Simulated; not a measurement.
# B_i (4-fold void) in BP (F-43m), charge +2

One charge state (+2) of a self-interstitial in BP (F-43m), run in a cell of 54 host atoms with 1 B put in.

Method: plane-wave PAW DFT, r2SCAN; relaxation and single points of a defect supercell at fixed charge in a uniform background.

### Step 1. The starting structure

The cell holds 55 atoms: 28 B and 27 P. Its edges and angles: a = 9.623 Å, b = 9.623 Å, c = 9.623 Å, α = 60.0°, β = 60.0°, γ = 60.0°. It derives from BP (space group F-43m). Nearest the centre at fractional (0.750, 0.083, 0.750): B55 at 0.00 Å, B41 at 1.96 Å, B5 at 1.96 Å, B37 at 1.96 Å, B47 at 1.96 Å, P52 at 2.27 Å, P36 at 2.27 Å, P54 at 2.27 Å. The cell carries charge +2.

Coordinates:

```xyz
55
Lattice="0.0000 6.8046 6.8046 6.8046 0.0000 6.8046 6.8046 6.8046 0.0000" Properties=species:S:1:pos:R:3 pbc="T T T"
B     0.0000    0.0000    0.0000
P     3.4023    3.4023    3.4023
B     2.2682    2.2682    0.0000
P     5.6705    5.6705    3.4023
B     4.5364    4.5364    0.0000
P     7.9386    7.9386    3.4023
B     2.2682    0.0000    2.2682
P     5.6705    3.4023    5.6705
B     4.5364    2.2682    2.2682
P     7.9386    5.6705    5.6705
B     6.8046    4.5364    2.2682
P    10.2068    7.9386    5.6705
B     4.5364    0.0000    4.5364
P     7.9386    3.4023    7.9386
B     6.8046    2.2682    4.5364
P    10.2068    5.6705    7.9386
B     9.0727    4.5364    4.5364
P    12.4750    7.9386    7.9386
B     0.0000    2.2682    2.2682
P     3.4023    5.6705    5.6705
B     2.2682    4.5364    2.2682
P     5.6705    7.9386    5.6705
B     4.5364    6.8046    2.2682
P     7.9386   10.2068    5.6705
B     2.2682    2.2682    4.5364
P     5.6705    5.6705    7.9386
B     4.5364    4.5364    4.5364
P     7.9386    7.9386    7.9386
B     6.8046    6.8046    4.5364
P    10.2068   10.2068    7.9386
B     4.5364    2.2682    6.8046
P     7.9386    5.6705   10.2068
B     6.8046    4.5364    6.8046
P    10.2068    7.9386   10.2068
B     9.0727    6.8046    6.8046
P    12.4750   10.2068   10.2068
B     0.0000    4.5364    4.5364
P     3.4023    7.9386    7.9386
B     2.2682    6.8046    4.5364
P     5.6705   10.2068    7.9386
B     4.5364    9.0727    4.5364
P     7.9386   12.4750    7.9386
B     2.2682    4.5364    6.8046
P     5.6705    7.9386   10.2068
B     4.5364    6.8046    6.8046
P     7.9386   10.2068   10.2068
B     6.8046    9.0727    6.8046
P    10.2068   12.4750   10.2068
B     4.5364    4.5364    9.0727
P     7.9386    7.9386   12.4750
B     6.8046    6.8046    9.0727
P    10.2068   10.2068   12.4750
B     9.0727    9.0727    9.0727
P    12.4750   12.4750   12.4750
B     5.6705   10.2068    5.6705
```

The host's dielectric constants go in as inputs: 9.31 for the electrons alone, 9.42 with the ions, computed on the host (DFPT, PBEsol, on the r2SCAN cell), and a cell off the functional's own equilibrium shifts the ionic part.

The cell's shortest repeat is 9.6 Å.

Spin is on, and the cell's moment is fixed at 1 μB.

### Step 2. Relaxation, r2SCAN

Random displacements of about 0.05 Å break the site symmetry at the start, so that the relaxation can reach a distorted minimum if there is one. Forces are taken on a 2×2×2 shifted mesh. The cell holds 2 electrons fewer than the neutral one, with a uniform background that keeps it neutral on the whole. The electron count is odd, so at least one spin is unpaired; this run locks the moment at 1 μB.

File qp2_M1.relax/input.yaml:

```yaml
crystal:
  lattice:
    - [0.0, 2.26818541, 2.26818541]
    - [2.26818541, 0.0, 2.26818541]
    - [2.26818541, 2.26818541, 0.0]
  atoms:
    - { symbol: B, position: [0.0, 0.0, 0.0] }
    - { symbol: P, position: [0.75, 0.75, 0.75] }
  supercell: [3, 3, 3]
  defects: [{ interstitial: { symbol: B, position: [0.75, 0.083333, 0.75] } }]
total_charge: 2
basis:
  ecutwfc: 500
  xc_grid: 2
hamiltonian:
  xc: r2scan
  pseudopotentials: { kind: paw, paw: { folder: soft_1 } }
kpoints:
  mp_grid: { grid: [2, 2, 2], shift: [0.5, 0.5, 0.5] }
magnetization:
  spin_polarized: true
  initial_magnetization: 1
  spin_locking: { lock_magnetization: hard }
scf:
  occupations: { method: fixed }
  max_iter: 100
output:
  forces: true
  charged_corrections: { epsilon: 9.31, static_epsilon: 9.42 }
relax:
  f_tol: 0.02
  max_steps: 80
  random_displacement: { amplitude: 0.05, seed: 4974 }
checkpoint:
  write: "../qp2_M1.relax.run"
  compress: false
  write_wavefunctions: true
  write_every: 100000
```

The run is started by

```
$ dft run input.yaml --threads 4 --pin off --max-ram 7536MiB --backend cpu --events-out ev --progress --plain --runs-dir out
```

Numbers of over 12 decimals in the logs are rounded to 6 here.

The log of the run:

```text
[... repeated set-up lines and file paths are left out, and long positions are rounded to six places ...]
Warning: This run holds its total moment fixed (magnetization.spin_locking.lock_magnetization: hard) and mixes its density by anderson or broyden (scf.mixing.algorithm, typed or taken by auto). [...]
Engine: dft, x86_64-unknown-linux-gnu
Pseudopotentials: kind: paw
Pseudopotential: B, paw, valence charge 3, recommended cutoff 500 eV (meta_gga), soft_1/B.paw
Pseudopotential: P, paw, valence charge 5, recommended cutoff 500 eV (meta_gga), soft_1/P.paw
Functional definition: r2SCAN
  parameter k0 = 0.174
  parameter k1 = 0.065
  parameter a1 = 4.9479
  exchange = r2scan_x(k0 = k0, k1 = k1, a1 = a1)
  correlation = r2scan_c
Crystal: 55 atoms, lattice volume = 630.129 Å³
Basis set: ecut = 500 eV, 16049 PW (Γ), exchange–correlation on 144×144×144 points (8 copies of the dense FFT grid, shifted against one another)
Bands: 164, of which v1, the nominal top of the filled ones, is band 109 counted from 1 (108 counted from 0)
Symmetry: 1 space group operations
k-points: 4 of 8 (time reversal used)
Non-local potential: B, projectors of the file, l = 0: 2, l = 1: 2, l = 2: 1
Non-local potential: P, projectors of the file, l = 0: 2, l = 1: 2, l = 2: 1
PAW form: soft (Blöchl's): semilocal exchange-correlation on the pseudo side does not see the compensation charge
PAW frozen core: B, regenerated for the run's functional (the file was generated under x = pbe(κ = 0.804, μ = 0.219515), c = pbe(β = 0.066725))
PAW frozen core: P, regenerated for the run's functional (the file was generated under x = pbe(κ = 0.804, μ = 0.219515), c = pbe(β = 0.066725))
PAW one-centre angular grid: B, 302 points (default); XC on 223 of its mesh's 2233 points in the sphere
PAW one-centre angular grid: P, 302 points (default); XC on 160 Gauss nodes
Initial density: superposition of atomic densities (chi_scale 0.1, normalization cell)
Starting moments: Σ|m| = 1 μB on 55 of 55 sites
Initial wavefunctions: pseudopotential atomic-orbital guess
Functional: x = r2scan, c = r2scan; τ floored in thin density (d = 2e-4 eV/Å³)
SCF iter   1: F=—  HF=-24928.743709 eV  |F-HF|=—  |Δ(HF+E_count)|=         —  Δρ=4.29e-2 (↑4.25e-2 ↓4.29e-2)  dr2=5.02e1  dr2_τ=1.41e0  dr2_m=2.77e-2  M=1.000 μB ∫|m|=1.002 μB  β_m=1.20  ethr=3.10e-3  ⟨swp⟩=5.9  Hψ=4644  notcnv=0  defer=417
preconditioner: auto → Resta (q_TF=auto, 2.284 Å⁻¹)  ε∞=4.5  [insulator: Δε(μ)=0.414 eV  Ē_g=11.669 eV  n_scr=136 (ndim 8)  ℏωp=21.8 eV  f_vac=0.000  ε∞_Penn≈4.5]
spin=Collinear: Resta preconditioning applied to the charge; magnetization (m = ρ↑ − ρ↓) channel mixes plain (no charge-response kernel on spin).
SCF iter   2: F=—  HF=-24921.847964 eV  |F-HF|=—  |Δ(HF+E_count)|=    6.90e0  Δρ=2.95e-2 (↑2.94e-2 ↓2.95e-2)  dr2=2.25e1  dr2_τ=4.76e-2  dr2_m=1.51e-3  M=1.000 μB ∫|m|=1.064 μB  β_m=1.20  ethr=3.10e-3  ⟨swp⟩=2.9  Hψ=2242  notcnv=0  defer=418  κ⁻¹=1.0e0(r=1)
SCF iter   3: F=—  HF=-24918.553061 eV  |F-HF|=—  |Δ(HF+E_count)|=    3.29e0  Δρ=1.06e-2 (↑1.05e-2 ↓1.06e-2)  dr2=2.66e0  dr2_τ=1.01e-2  dr2_m=8.80e-4  M=1.000 μB ∫|m|=1.156 μB  β_m=1.20  ethr=3.10e-3  ⟨swp⟩=2.5  Hψ=1833  notcnv=0  defer=420  κ⁻¹=6.3e-2(r=2)
SCF iter   4: F=—  HF=-24918.451047 eV  |F-HF|=—  |Δ(HF+E_count)|=   1.02e-1  Δρ=5.15e-3 (↑5.11e-3 ↓5.15e-3)  dr2=7.20e-1  dr2_τ=1.96e-3  dr2_m=4.69e-4  M=1.000 μB ∫|m|=1.126 μB  β_m=1.20  ethr=1.22e-3  ⟨swp⟩=3.0  Hψ=1775  notcnv=0  defer=427  κ⁻¹=7.5e-3(r=3)
SCF iter   5: F=—  HF=-24918.422361 eV  |F-HF|=—  |Δ(HF+E_count)|=   2.87e-2  Δρ=1.06e-3 (↑1.04e-3 ↓1.06e-3)  dr2=2.31e-2  dr2_τ=4.16e-4  dr2_m=5.76e-4  M=1.000 μB ∫|m|=1.079 μB  β_m=1.20  ethr=3.32e-4  ⟨swp⟩=3.0  Hψ=1815  notcnv=0  defer=428  κ⁻¹=1.6e-4(r=4)
SCF iter   6: F=—  HF=-24918.427104 eV  |F-HF|=—  |Δ(HF+E_count)|=   4.74e-3  Δρ=7.24e-4 (↑7.23e-4 ↓7.24e-4)  dr2=9.52e-3  dr2_τ=1.70e-4  dr2_m=4.29e-5  M=1.000 μB ∫|m|=1.096 μB  β_m=1.20  ethr=1.06e-5  ⟨swp⟩=3.0  Hψ=2050  notcnv=0  defer=428  κ⁻¹=1.4e-4(r=5)
SCF iter   7: F=—  HF=-24918.430467 eV  |F-HF|=—  |Δ(HF+E_count)|=   3.36e-3  Δρ=2.88e-4 (↑2.63e-4 ↓2.88e-4)  dr2=1.12e-3  dr2_τ=2.34e-5  dr2_m=4.57e-5  M=1.000 μB ∫|m|=1.108 μB  β_m=1.20  ethr=4.39e-6  ⟨swp⟩=3.5  Hψ=2023  notcnv=0  defer=428  κ⁻¹=2.9e-5(r=6)
SCF iter   8: F=—  HF=-24918.430895 eV  |F-HF|=—  |Δ(HF+E_count)|=   4.28e-4  Δρ=2.09e-4 (↑1.96e-4 ↓2.09e-4)  dr2=5.68e-4  dr2_τ=1.02e-5  dr2_m=1.03e-5  M=1.000 μB ∫|m|=1.103 μB  β_m=1.20  ethr=5.18e-7  ⟨swp⟩=2.5  Hψ=1791  notcnv=0  defer=428  κ⁻¹=5.2e-6(r=7)
SCF iter   9: F=—  HF=-24918.431246 eV  |F-HF|=—  |Δ(HF+E_count)|=   3.51e-4  Δρ=3.61e-5 (↑3.61e-5 ↓2.97e-5)  dr2=1.55e-5  dr2_τ=1.92e-7  dr2_m=1.10e-6  M=1.000 μB ∫|m|=1.098 μB  β_m=1.20  ethr=2.62e-7  ⟨swp⟩=2.5  Hψ=1792  notcnv=0  defer=428  κ⁻¹=4.5e-7(r=8)
SCF iter  10: F=—  HF=-24918.431258 eV  |F-HF|=—  |Δ(HF+E_count)|=   1.21e-5  Δρ=1.12e-5 (↑1.10e-5 ↓1.12e-5)  dr2=2.37e-6  dr2_τ=1.50e-7  dr2_m=8.36e-8  M=1.000 μB ∫|m|=1.099 μB  β_m=1.20  ethr=4.61e-9  ⟨swp⟩=4.6  Hψ=3839  notcnv=0  κ⁻¹=1.4e-7(r=8)
SCF iter  11: F=-24918.431255 eV  HF=-24918.431256 eV  |F-HF|=1.05e-6  |Δ(HF+E_count)|=   1.71e-6  Δρ=6.16e-6 (↑5.95e-6 ↓6.16e-6)  dr2=7.00e-7  dr2_τ=5.42e-8  dr2_m=5.13e-9  M=1.000 μB ∫|m|=1.099 μB  ethr=1.09e-9  ⟨swp⟩=3.6  Hψ=3085  notcnv=0
SCF 1 converged in 11 iterations: F = -24918.431255 eV  dr2 = 7.00e-7
  greatest PAW one-centre occupation: 0.770 electrons in one spin orbital (limit 2), on the P atom at site 39 (counted from 0), in its partial waves of l = 0
relax step   1: F+E_penalty+E_count = -24918.43125536 eV  Δ(F+E_penalty+E_count) = +0.000e0 eV  max|allowed force component| = 2.586e0 eV/Å  Δτ_max = 0.0000 Å  (11 SCF iters, dr2 threshold 1.00e-5 eV, accepted)
[... the SCF cycles and remarks between the steps are left out from here to the last step ...]
relax step   2: F+E_penalty+E_count = -24920.10657737 eV  Δ(F+E_penalty+E_count) = -1.675e0 eV  max|allowed force component| = 8.642e-1 eV/Å  Δτ_max = 0.0831 Å  (8 SCF iters, dr2 threshold 1.00e-4 eV, accepted)
relax step   3: F+E_penalty+E_count = -24920.48953845 eV  Δ(F+E_penalty+E_count) = -3.830e-1 eV  max|allowed force component| = 3.483e-1 eV/Å  Δτ_max = 0.2000 Å  (9 SCF iters, dr2 threshold 4.67e-5 eV, accepted)
relax step   4: F+E_penalty+E_count = -24920.64945935 eV  Δ(F+E_penalty+E_count) = -1.599e-1 eV  max|allowed force component| = 4.410e-1 eV/Å  Δτ_max = 0.2000 Å  (9 SCF iters, dr2 threshold 1.35e-5 eV, accepted)
[...]
SCF iter   4: F=—  HF=-24920.829626 eV  |F-HF|=—  |Δ(HF+E_count)|=   2.11e-4  Δρ=2.63e-5 (↑2.28e-5 ↓2.63e-5)  dr2=1.20e-5  dr2_τ=4.36e-8  dr2_m=7.23e-7  M=1.000 μB ∫|m|=1.179 μB  β_m=1.20  ethr=3.89e-8  ⟨swp⟩=2.8  Hψ=1727  notcnv=0  defer=428  κ⁻¹=2.5e-2(r=3)
SCF iter   5: F=—  HF=-24920.829631 eV  |F-HF|=—  |Δ(HF+E_count)|=   5.69e-6  Δρ=1.35e-5 (↑1.35e-5 ↓1.13e-5)  dr2=3.39e-6  dr2_τ=9.05e-9  dr2_m=4.94e-8  M=1.000 μB ∫|m|=1.179 μB  β_m=1.20  ethr=5.54e-9  ⟨swp⟩=2.6  Hψ=1788  notcnv=0  defer=428  κ⁻¹=3.6e-3(r=4)
SCF iter   6: F=—  HF=-24920.829631 eV  |F-HF|=—  |Δ(HF+E_count)|=   3.66e-8  Δρ=7.93e-6 (↑6.62e-6 ↓7.93e-6)  dr2=1.12e-6  dr2_τ=3.55e-9  dr2_m=1.42e-8  M=1.000 μB ∫|m|=1.179 μB  β_m=1.20  ethr=1.56e-9  ⟨swp⟩=2.0  Hψ=1674  notcnv=0  defer=428  κ⁻¹=1.7e-3(r=5)
SCF iter   7: F=—  HF=-24920.829632 eV  |F-HF|=—  |Δ(HF+E_count)|=   2.17e-7  Δρ=2.22e-6 (↑2.22e-6 ↓2.19e-6)  dr2=9.20e-8  dr2_τ=4.83e-10  dr2_m=1.10e-8  M=1.000 μB ∫|m|=1.179 μB  β_m=1.20  ethr=4.61e-11  ⟨swp⟩=3.1  Hψ=4393  notcnv=0  κ⁻¹=1.3e-4(r=6)
SCF iter   8: F=—  HF=-24920.829632 eV  |F-HF|=—  |Δ(HF+E_count)|=   7.20e-8  Δρ=1.25e-6 (↑1.25e-6 ↓1.11e-6)  dr2=3.70e-8  dr2_τ=1.50e-10  dr2_m=7.76e-10  M=1.000 μB ∫|m|=1.179 μB  β_m=1.20  ethr=4.24e-11  ⟨swp⟩=4.6  Hψ=3931  notcnv=0  κ⁻¹=3.0e-5(r=7)
SCF iter   9: F=-24920.829632 eV  HF=-24920.829632 eV  |F-HF|=2.52e-9  |Δ(HF+E_count)|=   5.66e-9  Δρ=5.35e-7 (↑5.27e-7 ↓5.35e-7)  dr2=4.89e-9  dr2_τ=4.52e-11  dr2_m=4.01e-10  M=1.000 μB ∫|m|=1.179 μB  ethr=1.71e-11  ⟨swp⟩=4.0  Hψ=3091  notcnv=0
SCF 8 converged in 9 iterations: F = -24920.829632 eV  dr2 = 4.89e-9
relax step   8: F+E_penalty+E_count = -24920.82963167 eV  Δ(F+E_penalty+E_count) = -1.218e-3 eV  max|allowed force component| = 1.415e-2 eV/Å  Δτ_max = 0.0082 Å  (9 SCF iters, accepted)
NSCF: frozen V_eff on 4 k-points
the band table was solved once a step of the walk had ended and its energy, with any forces and stress, was formed, with the checks that follow a solve (7907 applications of the Hamiltonian). They found nothing against the state; [...]
iter 1 solved again at ethr=2.26e-12 eV; its pass at ethr=3.10e-3 eV (dr2=4.91e-9 eV) is discarded
SCF iter   1: F=—  HF=-24920.829632 eV  |F-HF|=—  |Δ(HF+E_count)|=         —  Δρ=5.34e-7 (↑5.27e-7 ↓5.34e-7)  dr2=4.91e-9  dr2_τ=4.50e-11  dr2_m=3.99e-10  M=1.000 μB ∫|m|=1.179 μB  β_m=1.20  ethr=2.26e-12  ⟨swp⟩=1.0  Hψ=3656  notcnv=0
SCF iter   2: F=-24920.829632 eV  HF=-24920.829632 eV  |F-HF|=1.03e-9  |Δ(HF+E_count)|=   2.66e-9  Δρ=3.82e-7 (↑3.82e-7 ↓3.57e-7)  dr2=2.89e-9  dr2_τ=1.93e-11  dr2_m=6.05e-11  M=1.000 μB ∫|m|=1.179 μB  ethr=2.26e-12  ⟨swp⟩=3.5  Hψ=2537  notcnv=0
SCF 9 converged in 2 iterations: F = -24920.829632 eV  dr2 = 2.89e-9
NSCF: frozen V_eff on 4 k-points
the band table was solved once a step of the walk had ended and its energy, with any forces and stress, was formed, with the checks that follow a solve (4886 applications of the Hamiltonian). They found nothing against the state; [...]
SCF converged after 2 iterations
Stability not checked: this state was not tested for a lower state beside it, because the mixer in use, unlike msr1, does not test its closes by its own steps (another_mixer; see scf.mixing.algorithm and scf.lower_state_search)
Magnetization: 1.0000 μB (109.0000 up, 108.0000 down)
Absolute magnetization: 1.1819 μB (∫|ρ↑−ρ↓|, with the PAW one-centre terms)
Spin contamination: 0.0106 ħ² per cell (⟨S²⟩ above its minimum at these occupations)
Per-site moments (μB) at R_I (Å): [(0.00482067, 0.806096), (0.00283169, 0.805984), (0.00997024, 0.798373), [... 52 left out ...]
Free energy (F): -24920.829632 eV
Harris-Foulkes:  -24920.829632 eV  (|F-HF|=1.03e-9)
Internal energy: -24920.829632 eV  (E = F + TS)
E sigma→0 (E₀):  -24920.829632 eV
Fermi energy:    9.236878 (↑ 9.236878, ↓ 9.129938) eV
--- Per-component energies (eV) ---
  E_band       = 529.123523
  E_kinetic    = 3281.195973
  E_local      = -1642.630205  (includes V_loc(G=0)·N_el)
  E_nonlocal   = 1050.725074
  E_hartree    = 470.211231
  E_xc         = -2753.192654
  E_vxc        = -2957.496255  (∫ρ·V_xc dr)
  E_paw        = -17509.825658  (= ΣΔE_a)
  E_vpaw       = -277.253088  (= ΣTr[D̂ρ^β])
  E_aug_tail   = 0.000008  (compensation charges beyond the density's cutoff)
  E_vtau       = 134.159593  (kinetic-family band-sum trace: ∫τ·v_τ [+ j·A + Jᵃ·Aᵃ] dr)
  E_ewald      = -7814.344278
  E_core_change = -2.969123  (= ΣΔE_core)
  E_smearing   = -0.000000  (= −TS)
  E_closure    = 0.000000  (closes the sum)
  E_deformation_potential = 32.924295  (in the stress; not in F)
  Σ components = -24920.829632   (vs F -24920.829632, Δ=0.00e0)
--- Forces (eV/Å), atoms counted from 1 ---
  atom   1  B      0.00033550    -0.00298834     0.00291668
  atom   2  P      0.00030922     0.00136278    -0.00146561
  [... 2 atoms left out ...]
  atom   5  B     -0.00198147     0.00815820     0.00917913
  [... 16 atoms left out ...]
  atom  22  P      0.00575457     0.00146514    -0.00312167
  [... 1 atom left out ...]
  atom  24  P      0.00462383     0.00071545    -0.00047928
  [... 11 atoms left out ...]
  atom  36  P      0.00089225     0.00103737    -0.00367845
  atom  37  B     -0.00379580    -0.00025493     0.00027124
  [... 3 atoms left out ...]
  atom  41  B     -0.00190009    -0.00743786    -0.00787141
  [... 5 atoms left out ...]
  atom  47  B      0.00486119    -0.00642198     0.00930789
  [... 4 atoms left out ...]
  atom  52  P     -0.01420474     0.00215019    -0.00652864
  [... 1 atom left out ...]
  atom  54  P      0.00240181     0.00287798    -0.00160066
  atom  55  B     -0.00198204    -0.00197457    -0.00337682
  max |Σ_I F_I| component: 2.55e-3 eV/Å
--- Charged-cell corrections in eV (Makov–Payne, q = +2.000 e, ε = 9.420) ---
  F (periodic)     = -24920.829632  (uncorrected; the corrections below are reported, never added to it)
  E_corr1          = +1.029977  (monopole, q²α_M/2εL)
  F Makov-Payne    = -24919.799655  (F + E_corr1; no measured alignment; for a localised charge, not one spread in a band: unchecked)
  no potential alignment in this run, which stands beside a crystal: run the host's input off dft write-host-input, and read the two finished runs by dft place-levels (neither reads a slab, a wire or a sheet, whose cell leaves a vacuum)
--- Band table (eV; the first three rows and the last of 8) ---
  k-point 0 ↑: bands = ["-7.3961", "-6.2411", "-5.5962", "-5.3920", [... 156 left out ...] "15.5884", "15.7357", "16.2677", "16.5196"]
  k-point 1 ↑: bands = ["-7.3038", "-6.2166", "-5.9506", "-5.6006", [... 156 left out ...] "15.7570", "15.7965", "15.8801", "15.9084"]
  [... further k-points left out ...]
--- Relaxed structure (8 steps of the walk, 8 accepted, 0 SCFs on fresh bases) ---
  F+E_penalty+E_count = -24920.82963167 eV   max|allowed force component| = 1.415e-2 eV/Å
  atoms:
    - { symbol: B, position: [-0.000193, -0.000353, 0.001844] }
    - { symbol: P, position: [0.250644, 0.250048, 0.250401] }
    [... 2 atoms left out ...]
    - { symbol: B, position: [-0.005407, -0.001267, 0.674765] }
    [... 16 atoms left out ...]
    - { symbol: P, position: [0.577314, 0.257242, 0.574572] }
    [... 1 atom left out ...]
    - { symbol: P, position: [0.580109, 0.247761, 0.924712] }
    [... 11 atoms left out ...]
    - { symbol: P, position: [0.580076, 0.914237, 0.924526] }
    - { symbol: B, position: [0.663803, -0.002013, 0.007005] }
    [... 3 atoms left out ...]
    - { symbol: B, position: [0.664559, -0.001274, 0.674521] }
    [... 5 atoms left out ...]
    - { symbol: B, position: [0.664542, 0.328808, 0.674756] }
    [... 4 atoms left out ...]
    - { symbol: P, position: [0.923006, 0.911535, 0.574724] }
    [... 1 atom left out ...]
    - { symbol: P, position: [0.913602, 0.914258, 0.924731] }
    - { symbol: B, position: [0.784468, 0.118814, 0.645644] }
```

It took 7.8 min on 4 threads of Intel Xeon Platinum 8375C at 2.90GHz (Ice Lake), shared host; peak memory 3.6 GiB; 27 min of CPU time.

The steps of the relaxation:

| step | energy less that of the first step (eV) | largest force component (eV/Å) |
| --- | --- | --- |
| 1 | 0.0000 | 2.5859 |
| 2 | -1.6753 | 0.8642 |
| 3 | -2.0583 | 0.3483 |
| 4 | -2.2182 | 0.4410 |
| 5 | -2.3267 | 0.3437 |
| 6 | -2.3871 | 0.1646 |
| 7 | -2.3972 | 0.0518 |
| 8 | -2.3984 | 0.0141 |

The atoms that moved most (Å, from the sites as typed, ahead of the random displacement, the mean shift of all atoms taken out):

| atom | dx | dy | dz | length |
| --- | --- | --- | --- | --- |
| B55 | -0.470 | -0.471 | 0.476 | 0.819 |
| P40 | -0.011 | -0.010 | 0.100 | 0.101 |
| P22 | -0.012 | -0.096 | 0.009 | 0.098 |
| P52 | -0.095 | -0.011 | 0.009 | 0.096 |
| B5 | 0.045 | 0.022 | -0.045 | 0.067 |
| B47 | 0.023 | 0.045 | -0.045 | 0.067 |
| B41 | 0.043 | 0.043 | -0.023 | 0.065 |
| B11 | 0.046 | 0.046 | -0.003 | 0.065 |

The largest force component ends at 0.0141 eV/Å, within the tolerance of 0.02 eV/Å. The energy fell by 2.40 eV, counted from the randomly displaced start.

Neighbours of B55 at the end:

| atom | distance (Å) |
| --- | --- |
| B47 | 1.845 |
| B5 | 1.846 |
| B41 | 1.854 |
| P40 | 2.000 |
| P22 | 2.003 |
| P52 | 2.004 |
| B37 | 2.839 |
| P24 | 2.869 |
| P54 | 2.870 |
| P36 | 2.873 |

(Part 1 of 2 ends here.)

[Logs are printed without paths, hosts, clocks, repeated set-up lines and the standing remarks that a program may print on its own settings, such as how far it seeks lower states.]

[Hosts, paths, dates, database ids (printed as entryN), source tags and the programs' standing remarks are cut or masked in the printed files.]

[A defect's name tells the site on which it was built; relaxed atoms can leave that site.]

[For some hosts the program warned that the k-mesh of the response run may be too coarse for force constants and the static dielectric constant; such warnings are not shown here.]
